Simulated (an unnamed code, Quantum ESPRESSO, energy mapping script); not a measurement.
## Spin model of CrBr2 from collinear orders

Wanted: the magnetic order of CrBr2, its couplings and an estimate of its ordering temperature, by PBE+U (3.15 eV), QE, GBRV.

Calculated with Quantum ESPRESSO 7.5; PBE with U = 3.15 eV on Cr d, ortho-atomic projectors; plane waves, U on orthogonalised atomic orbitals unless named otherwise, collinear spin, no spin–orbit coupling.

### Step 1. Set-up

The structure is monoclinic, space group C2/m (No. 12). Conventional cell: a = 7.489 Å, b = 3.662 Å, c = 6.507 Å, α = 90.00°, β = 96.41°, γ = 90.00°. Nearest to Cr lie 6 Br at 2.55 to 3.20 Å. Br has 3 Cr at 2.55 to 3.20 Å nearest. Farther neighbours and most contacts between anions are not listed.

The cell comes from a database of computed structures, and need not be the one that the compound takes in experiment.

A Hubbard U penalises fractional filling of the shell. It raises the cost of virtual hops to the neighbours, so couplings that rest on such hops usually weaken. These runs use Quantum ESPRESSO.

### Step 2. A first run with parallel moments

One run in the crystal's own cell, under PBE with U = 2.8 eV on Cr d, ortho-atomic projectors, Quantum ESPRESSO with GBRV potentials, shows which elements keep a moment. Transition or f elements with 0.3 μB or more enter the spin model; moments induced on other atoms do not.

Input file pw.in:

```
&control
  calculation = 'scf'
  prefix = 'pw'
  outdir = './tmp/'
  pseudo_dir = './pseudo/'
  verbosity = 'low'
/
&system
  ibrav = 0
  nat = 3
  ntyp = 2
  ecutwfc = 45
  ecutrho = 360
  nbnd = 24
  occupations = 'smearing'
  smearing = 'fd'
  degauss = 0.00367493
  nspin = 2
  starting_magnetization(1) = 0.2143
/
&electrons
  conv_thr = 7.5e-09
  electron_maxstep = 120
  mixing_beta = 0.3
  mixing_mode = 'plain'
/
ATOMIC_SPECIES
  Cr 51.9961 Cr.upf
  Br 79.9040 Br.upf
CELL_PARAMETERS angstrom
  3.74466900 -1.83105500 0.00000000
  3.74466900 1.83105500 0.00000000
  -0.72684700 0.00000000 6.46594600
ATOMIC_POSITIONS crystal
  Cr 0.00000000 0.00000000 0.00000000
  Br 0.64577400 0.64577400 0.23322800
  Br 0.35422600 0.35422600 0.76677200
K_POINTS automatic
  7 7 4 0 0 0
HUBBARD {ortho-atomic}
U Cr-3d 2.8
```

Run with:

```bash
$ OMP_NUM_THREADS=1 mpirun -n 4 pw.x -nk 4 -in pw.in > pw.out
```

Log:

```text
Program PWSCF v.7.5 starts
[...]
unit-cell volume          =     598.3751 (a.u.)^3
     number of atoms/cell      =            3
[...]
number of electrons       =        28.00
     number of Kohn-Sham states=           24
     kinetic-energy cutoff     =      45.0000  Ry
     charge density cutoff     =     360.0000  Ry
     scf convergence threshold =      7.5E-09
[...]
Exchange-correlation=  SLA  PW   PBX  PBC
[...]
Hubbard projectors: ortho-atomic
     Hubbard parameters of DFT+U (Dudarev formulation) in eV:
[...]
atomic species   magnetization
[...]
4 Sym. Ops., with inversion, found
[...]
number of k points=    60  Fermi-Dirac smearing, width (Ry)=  0.0037
[...]
Number of occupied Hubbard levels =    3.4000
     Atomic wfc used for Hubbard projectors are orthogonalized
[...]
iteration #  1     ecut=    45.00 Ry     beta= 0.30
[...]
Number of occupied Hubbard levels =    4.4412
[...]
total energy              =    -269.23439067 Ry
     estimated scf accuracy    <       0.16995220 Ry
     total magnetization       =     4.00 Bohr mag/cell
     absolute magnetization    =     4.22 Bohr mag/cell
     iteration #  2     ecut=    45.00 Ry     beta= 0.30
[...]
total energy              =    -269.26363717 Ry
     estimated scf accuracy    <       0.03588984 Ry
     total magnetization       =     4.00 Bohr mag/cell
     absolute magnetization    =     4.18 Bohr mag/cell
     iteration #  3     ecut=    45.00 Ry     beta= 0.30
[...]
total energy              =    -269.27497936 Ry
     estimated scf accuracy    <       0.01017769 Ry
     total magnetization       =     4.00 Bohr mag/cell
     absolute magnetization    =     4.22 Bohr mag/cell
[...]
total energy              =    -269.27715204 Ry
[...]
iteration # 11     ecut=    45.00 Ry     beta= 0.30
[...]
total energy              =    -269.27715214 Ry
     estimated scf accuracy    <       0.00000002 Ry
     total magnetization       =     4.00 Bohr mag/cell
     absolute magnetization    =     4.26 Bohr mag/cell
     iteration # 12     ecut=    45.00 Ry     beta= 0.30
[...]
Magnetic moment per site  (integrated on atomic sphere of radius R)
     atom   1 (R=0.252)  charge= 12.0844  magn=  3.5892
     atom   2 (R=0.252)  charge=  4.8606  magn= -0.0356
     atom   3 (R=0.252)  charge=  4.8606  magn= -0.0356
     End of self-consistent calculation
     =================== HUBBARD OCCUPATIONS ===================
     ------------------------ ATOM    1 ------------------------
     Tr[ns(  1)] (up, down, total) =   4.21862  0.23458  4.45320
     Atomic magnetic moment for atom   1 =   3.98404
     SPIN  1
     eigenvalues:
       0.287  0.974  0.985  0.986  0.987
     eigenvectors (columns):
       0.000 -0.045 -0.495 -0.000  0.868
       0.000  0.737  0.570  0.000  0.363
[...]
occupation matrix ns (before diag.):
[...]
SPIN  2
     eigenvalues:
[...]
eigenvectors (columns):
[...]
occupation matrix ns (before diag.):
[...]
0.002  0.009  0.000  0.030 -0.000
       0.000  0.000 -0.054 -0.000  0.051
     Number of occupied Hubbard levels =    4.4532
     Number of k-points >= 100: set verbosity='high' to print the bands.
     the Fermi energy is     4.5952 ev
!    total energy              =    -269.27715224 Ry
     estimated scf accuracy    <          1.0E-09 Ry
     smearing contrib. (-TS)   =      -0.00000000 Ry
     internal energy E=F+TS    =    -269.27715224 Ry
     The total energy is F=E-TS. E is the sum of the following terms:
     one-electron contribution =    -173.87499126 Ry
     hartree contribution      =      94.40176080 Ry
     xc contribution           =     -74.95061030 Ry
     ewald contribution        =    -114.90309980 Ry
     Hubbard energy            =       0.04978831 Ry
     total magnetization       =     4.00 Bohr mag/cell
     absolute magnetization    =     4.26 Bohr mag/cell
     convergence has been achieved in  12 iterations
=------------------------------------------------------------------------------=
   JOB DONE.
=------------------------------------------------------------------------------=
```

The job ended after 47 s (4 MPI ranks of Arm Neoverse V2, shared host; peak memory 0.65 GiB; 3.1 min of CPU time).

Spin moment in the sphere by atom:

```csv
atom,spin moment in the sphere (μB)
Cr1,3.59
Br2,-0.04
Br3,-0.04
```

The run ends ferromagnetic; Cr carries the moments.

### Step 3. Run 1 (parallel; cell A, 6 atoms)

Each cell gets its own parallel run on the same mesh, so that most of the mesh error cancels in the differences.

The potential files are GBRV's for PBE; pw.x takes the functional from them.

Input file pw.in:

```
&control
  calculation = 'scf'
  prefix = 'pw'
  outdir = './tmp/'
  pseudo_dir = './pseudo/'
  verbosity = 'low'
/
&system
  ibrav = 0
  nat = 6
  ntyp = 2
  ecutwfc = 45
  ecutrho = 360
  nbnd = 44
  occupations = 'smearing'
  smearing = 'fd'
  degauss = 0.00367493
  nspin = 2
  starting_magnetization(1) = 0.2143
/
&electrons
  conv_thr = 1.5e-08
  electron_maxstep = 120
  mixing_beta = 0.3
  mixing_mode = 'plain'
/
ATOMIC_SPECIES
  Cr 51.9961 Cr.upf
  Br 79.9040 Br.upf
CELL_PARAMETERS angstrom
  3.74466900 -1.83105500 0.00000000
  0.72684700 0.00000000 -6.46594600
  3.74466900 5.49316500 0.00000000
ATOMIC_POSITIONS crystal
  Cr 0.00000000 0.00000000 0.00000000
  Cr 0.50000000 0.00000000 0.50000000
  Br 0.96866100 0.76677200 0.32288700
  Br 0.46866100 0.76677200 0.82288700
  Br 0.53133900 0.23322800 0.17711300
  Br 0.03133900 0.23322800 0.67711300
K_POINTS automatic
  6 4 4 0 0 0
HUBBARD {ortho-atomic}
U Cr-3d 3.15
```

Log:

```text
[banner, memory and clock lines left out]
Program PWSCF v.7.5 starts
[...]
unit-cell volume          =    1196.7502 (a.u.)^3
     number of atoms/cell      =            6
[...]
number of electrons       =        56.00
     number of Kohn-Sham states=           44
     kinetic-energy cutoff     =      45.0000  Ry
     charge density cutoff     =     360.0000  Ry
     scf convergence threshold =      1.5E-08
[...]
Exchange-correlation=  SLA  PW   PBX  PBC
[...]
Hubbard projectors: ortho-atomic
     Hubbard parameters of DFT+U (Dudarev formulation) in eV:
[...]
atomic species   magnetization
[...]
2 Sym. Ops., with inversion, found
[...]
number of k points=    52  Fermi-Dirac smearing, width (Ry)=  0.0037
[...]
Number of occupied Hubbard levels =    6.8000
     Atomic wfc used for Hubbard projectors are orthogonalized
[...]
iteration #  1     ecut=    45.00 Ry     beta= 0.30
[...]
Number of occupied Hubbard levels =    8.8937
[...]
total energy              =    -538.45640650 Ry
     estimated scf accuracy    <       0.33368275 Ry
     total magnetization       =     8.00 Bohr mag/cell
     absolute magnetization    =     8.48 Bohr mag/cell
     iteration #  2     ecut=    45.00 Ry     beta= 0.30
[...]
total energy              =    -538.51407616 Ry
     estimated scf accuracy    <       0.07428337 Ry
     total magnetization       =     8.00 Bohr mag/cell
     absolute magnetization    =     8.37 Bohr mag/cell
     iteration #  3     ecut=    45.00 Ry     beta= 0.30
[...]
total energy              =    -538.53483850 Ry
     estimated scf accuracy    <       0.02105449 Ry
     total magnetization       =     8.00 Bohr mag/cell
     absolute magnetization    =     8.46 Bohr mag/cell
     iteration #  4     ecut=    45.00 Ry     beta= 0.30
[...]
total energy              =    -538.54128727 Ry
     estimated scf accuracy    <       0.00598012 Ry
     total magnetization       =     8.00 Bohr mag/cell
     absolute magnetization    =     8.47 Bohr mag/cell
     iteration #  5     ecut=    45.00 Ry     beta= 0.30
[...]
total energy              =    -538.54181877 Ry
     estimated scf accuracy    <       0.00067706 Ry
     total magnetization       =     8.00 Bohr mag/cell
     absolute magnetization    =     8.50 Bohr mag/cell
     iteration #  6     ecut=    45.00 Ry     beta= 0.30
[...]
total energy              =    -538.54196779 Ry
     estimated scf accuracy    <       0.00007370 Ry
     total magnetization       =     8.00 Bohr mag/cell
     absolute magnetization    =     8.52 Bohr mag/cell
     iteration #  7     ecut=    45.00 Ry     beta= 0.30
[...]
total energy              =    -538.54199073 Ry
     estimated scf accuracy    <       0.00000917 Ry
     total magnetization       =     8.00 Bohr mag/cell
     absolute magnetization    =     8.52 Bohr mag/cell
     iteration #  8     ecut=    45.00 Ry     beta= 0.30
[...]
total energy              =    -538.54199552 Ry
     estimated scf accuracy    <       0.00000137 Ry
     total magnetization       =     8.00 Bohr mag/cell
     absolute magnetization    =     8.52 Bohr mag/cell
     iteration #  9     ecut=    45.00 Ry     beta= 0.30
[...]
total energy              =    -538.54199688 Ry
     estimated scf accuracy    <       0.00000060 Ry
     total magnetization       =     8.00 Bohr mag/cell
     absolute magnetization    =     8.52 Bohr mag/cell
     iteration # 10     ecut=    45.00 Ry     beta= 0.30
[...]
total energy              =    -538.54199746 Ry
     estimated scf accuracy    <       0.00000012 Ry
     total magnetization       =     8.00 Bohr mag/cell
     absolute magnetization    =     8.52 Bohr mag/cell
     iteration # 11     ecut=    45.00 Ry     beta= 0.30
[...]
total energy              =    -538.54199771 Ry
     estimated scf accuracy    <       0.00000005 Ry
     total magnetization       =     8.00 Bohr mag/cell
     absolute magnetization    =     8.52 Bohr mag/cell
     iteration # 12     ecut=    45.00 Ry     beta= 0.30
[...]
total energy              =    -538.54199784 Ry
     estimated scf accuracy    <       0.00000002 Ry
     total magnetization       =     8.00 Bohr mag/cell
     absolute magnetization    =     8.52 Bohr mag/cell
     iteration # 13     ecut=    45.00 Ry     beta= 0.30
[...]
Magnetic moment per site  (integrated on atomic sphere of radius R)
     atom   1 (R=0.252)  charge= 12.0816  magn=  3.5958
     atom   2 (R=0.252)  charge= 12.0818  magn=  3.5958
     atom   3 (R=0.252)  charge=  4.8623  magn= -0.0369
     atom   4 (R=0.252)  charge=  4.8624  magn= -0.0368
     atom   5 (R=0.252)  charge=  4.8624  magn= -0.0368
     atom   6 (R=0.252)  charge=  4.8623  magn= -0.0369
     End of self-consistent calculation
     =================== HUBBARD OCCUPATIONS ===================
     ------------------------ ATOM    1 ------------------------
     Tr[ns(  1)] (up, down, total) =   4.21703  0.22770  4.44473
     Atomic magnetic moment for atom   1 =   3.98933
     SPIN  1
     eigenvalues:
       0.282  0.975  0.986  0.986  0.987
     eigenvectors (columns):
       0.000 -0.045  0.494 -0.001  0.868
      -0.000  0.736 -0.572 -0.000  0.363
       0.853  0.000  0.000  0.522  0.000
      -0.000  0.676  0.655  0.000 -0.338
      -0.522  0.000  0.000  0.853  0.001
     occupation matrix ns (before diag.):
       0.987  0.001 -0.000 -0.000  0.000
       0.001  0.980  0.000 -0.006 -0.000
      -0.000  0.000  0.474  0.000  0.313
      -0.000 -0.006  0.000  0.981 -0.000
[...]
SPIN  2
     eigenvalues:
[...]
eigenvectors (columns):
[...]
occupation matrix ns (before diag.):
[...]
------------------------ ATOM    2 ------------------------
     Tr[ns(  2)] (up, down, total) =   4.21703  0.22770  4.44473
     Atomic magnetic moment for atom   2 =   3.98933
     SPIN  1
     eigenvalues:
[...]
eigenvectors (columns):
[...]
occupation matrix ns (before diag.):
[...]
SPIN  2
     eigenvalues:
[...]
eigenvectors (columns):
[...]
occupation matrix ns (before diag.):
       0.019 -0.004 -0.000  0.002 -0.000
      -0.004  0.028 -0.000  0.008 -0.000
      -0.000 -0.000  0.102 -0.000 -0.053
       0.002  0.008 -0.000  0.029  0.000
      -0.000 -0.000 -0.053  0.000  0.050
     Number of occupied Hubbard levels =    8.8895
     Number of k-points >= 100: set verbosity='high' to print the bands.
     the Fermi energy is     4.5667 ev
!    total energy              =    -538.54199794 Ry
     estimated scf accuracy    <          3.1E-09 Ry
     smearing contrib. (-TS)   =      -0.00000000 Ry
     internal energy E=F+TS    =    -538.54199794 Ry
     The total energy is F=E-TS. E is the sum of the following terms:
     one-electron contribution =    -347.70737590 Ry
     hartree contribution      =     188.76920677 Ry
     xc contribution           =    -149.90724284 Ry
     ewald contribution        =    -229.80619960 Ry
     Hubbard energy            =       0.10961363 Ry
     total magnetization       =     8.00 Bohr mag/cell
     absolute magnetization    =     8.52 Bohr mag/cell
     convergence has been achieved in  13 iterations
```

The job ended after 2.9 min (4 MPI ranks; peak memory 1.4 GiB; 12 min of CPU time).

Spin moment in the sphere by atom:

```csv
atom,spin moment in the sphere (μB)
Cr1,3.60
Cr2,3.60
Br3,-0.04
Br4,-0.04
Br5,-0.04
Br6,-0.04
```

The run ends ferromagnetic.

### Step 4. Order 2: compensated +−, cell A of 6 atoms

This order reverses 2 of the 2 neighbours at 3.66 Å, 2 of the 4 neighbours at 4.17 Å and 0 of the 2 neighbours at 6.51 Å, counted for an average magnetic atom.

Changes to pw.in since step 3:

```diff
@@ -10,6 +10,6 @@
   nat = 6
-  ntyp = 2
+  ntyp = 3
   ecutwfc = 45
   ecutrho = 360
-  nbnd = 44
+  nbnd = 40
   occupations = 'smearing'
@@ -19,2 +19,3 @@
   starting_magnetization(1) = 0.2143
+  starting_magnetization(2) = -0.2143
 /
@@ -27,3 +28,4 @@
 ATOMIC_SPECIES
-  Cr 51.9961 Cr.upf
+  Cr1 51.9961 Cr.upf
+  Cr2 51.9961 Cr.upf
   Br 79.9040 Br.upf
@@ -34,4 +36,4 @@
 ATOMIC_POSITIONS crystal
-  Cr 0.00000000 0.00000000 0.00000000
-  Cr 0.50000000 0.00000000 0.50000000
+  Cr1 0.00000000 0.00000000 0.00000000
+  Cr2 0.50000000 0.00000000 0.50000000
   Br 0.96866100 0.76677200 0.32288700
@@ -43,2 +45,3 @@
 HUBBARD {ortho-atomic}
-U Cr-3d 3.15
+U Cr1-3d 3.15
+U Cr2-3d 3.15
```

Log:

```text
[banner, memory and clock lines left out]
Program PWSCF v.7.5 starts
[...]
unit-cell volume          =    1196.7502 (a.u.)^3
     number of atoms/cell      =            6
[...]
number of electrons       =        56.00
     number of Kohn-Sham states=           40
     kinetic-energy cutoff     =      45.0000  Ry
     charge density cutoff     =     360.0000  Ry
     scf convergence threshold =      1.5E-08
[...]
Exchange-correlation=  SLA  PW   PBX  PBC
[...]
Hubbard projectors: ortho-atomic
     Hubbard parameters of DFT+U (Dudarev formulation) in eV:
[...]
atomic species   magnetization
[...]
2 Sym. Ops., with inversion, found
[...]
number of k points=    52  Fermi-Dirac smearing, width (Ry)=  0.0037
[...]
Number of occupied Hubbard levels =    6.8000
     Atomic wfc used for Hubbard projectors are orthogonalized
[...]
iteration #  1     ecut=    45.00 Ry     beta= 0.30
[...]
Number of occupied Hubbard levels =    8.9109
[...]
total energy              =    -538.46015671 Ry
     estimated scf accuracy    <       0.32804754 Ry
     total magnetization       =    -0.00 Bohr mag/cell
     absolute magnetization    =     8.35 Bohr mag/cell
     iteration #  2     ecut=    45.00 Ry     beta= 0.30
[...]
total energy              =    -538.51364963 Ry
     estimated scf accuracy    <       0.07600872 Ry
     total magnetization       =    -0.00 Bohr mag/cell
     absolute magnetization    =     8.28 Bohr mag/cell
     iteration #  3     ecut=    45.00 Ry     beta= 0.30
[...]
total energy              =    -538.53389704 Ry
     estimated scf accuracy    <       0.02096533 Ry
     total magnetization       =    -0.00 Bohr mag/cell
     absolute magnetization    =     8.39 Bohr mag/cell
[...]
total energy              =    -538.54259356 Ry
[...]
iteration # 12     ecut=    45.00 Ry     beta= 0.30
[...]
total energy              =    -538.54259370 Ry
     estimated scf accuracy    <       0.00000004 Ry
     total magnetization       =    -0.00 Bohr mag/cell
     absolute magnetization    =     8.45 Bohr mag/cell
     iteration # 13     ecut=    45.00 Ry     beta= 0.30
[...]
Magnetic moment per site  (integrated on atomic sphere of radius R)
     atom   1 (R=0.252)  charge= 12.0806  magn=  3.5820
     atom   2 (R=0.252)  charge= 12.0808  magn= -3.5821
     atom   3 (R=0.252)  charge=  4.8623  magn= -0.0107
     atom   4 (R=0.252)  charge=  4.8623  magn=  0.0107
     atom   5 (R=0.252)  charge=  4.8623  magn=  0.0107
     atom   6 (R=0.252)  charge=  4.8623  magn= -0.0107
     End of self-consistent calculation
     =================== HUBBARD OCCUPATIONS ===================
     ------------------------ ATOM    1 ------------------------
     Tr[ns(  1)] (up, down, total) =   4.21487  0.23236  4.44723
     Atomic magnetic moment for atom   1 =   3.98251
     SPIN  1
     eigenvalues:
       0.282  0.975  0.985  0.986  0.987
     eigenvectors (columns):
       0.000  0.052 -0.507 -0.154  0.846
       0.004 -0.769  0.529 -0.039  0.357
[...]
occupation matrix ns (before diag.):
[...]
SPIN  2
     eigenvalues:
[...]
eigenvectors (columns):
[...]
occupation matrix ns (before diag.):
[...]
------------------------ ATOM    2 ------------------------
     Tr[ns(  2)] (up, down, total) =   0.23236  4.21487  4.44722
     Atomic magnetic moment for atom   2 =  -3.98251
     SPIN  1
     eigenvalues:
[...]
eigenvectors (columns):
[...]
occupation matrix ns (before diag.):
[...]
SPIN  2
     eigenvalues:
[...]
eigenvectors (columns):
[...]
occupation matrix ns (before diag.):
[...]
-0.000 -0.005 -0.001  0.981  0.001
       0.000  0.002  0.314  0.001  0.794
     Number of occupied Hubbard levels =    8.8945
     Number of k-points >= 100: set verbosity='high' to print the bands.
     the Fermi energy is     4.4699 ev
!    total energy              =    -538.54259383 Ry
     estimated scf accuracy    <          8.8E-09 Ry
     smearing contrib. (-TS)   =      -0.00000000 Ry
     internal energy E=F+TS    =    -538.54259383 Ry
     The total energy is F=E-TS. E is the sum of the following terms:
     one-electron contribution =    -347.69225309 Ry
     hartree contribution      =     188.74614705 Ry
     xc contribution           =    -149.90133266 Ry
     ewald contribution        =    -229.80619960 Ry
     Hubbard energy            =       0.11104448 Ry
     total magnetization       =     0.00 Bohr mag/cell
     absolute magnetization    =     8.45 Bohr mag/cell
     convergence has been achieved in  13 iterations
```

Run time: 2.6 min. Hardware: 4 MPI ranks; peak memory 1.5 GiB.

Spin moment in the sphere by atom:

```csv
atom,spin moment in the sphere (μB)
Cr1,3.58
Cr2,-3.58
Br3,-0.01
Br4,0.01
Br5,0.01
Br6,-0.01
```

The run ends antiferromagnetic, 4.05 meV a magnetic atom below the parallel order of its cell, a difference that unlike orbital or electronic states can set, not exchange alone.

(Continued in part 2 of 2.)

[Logs and program files are shortened in this print: banners, set-up blocks, solver, clock and traceback lines can be left out without a mark of their own.]

[Logs are printed without paths, hosts, clocks, repeated set-up lines and the standing remarks that a program may print on its own settings, such as how far it seeks lower states.]

[Hosts, paths, dates, database ids (printed as entryN), source tags and the programs' standing remarks are cut or masked in the printed files.]

[Where a cell is said to come from a database of computed structures, the database is the Materials Project.]
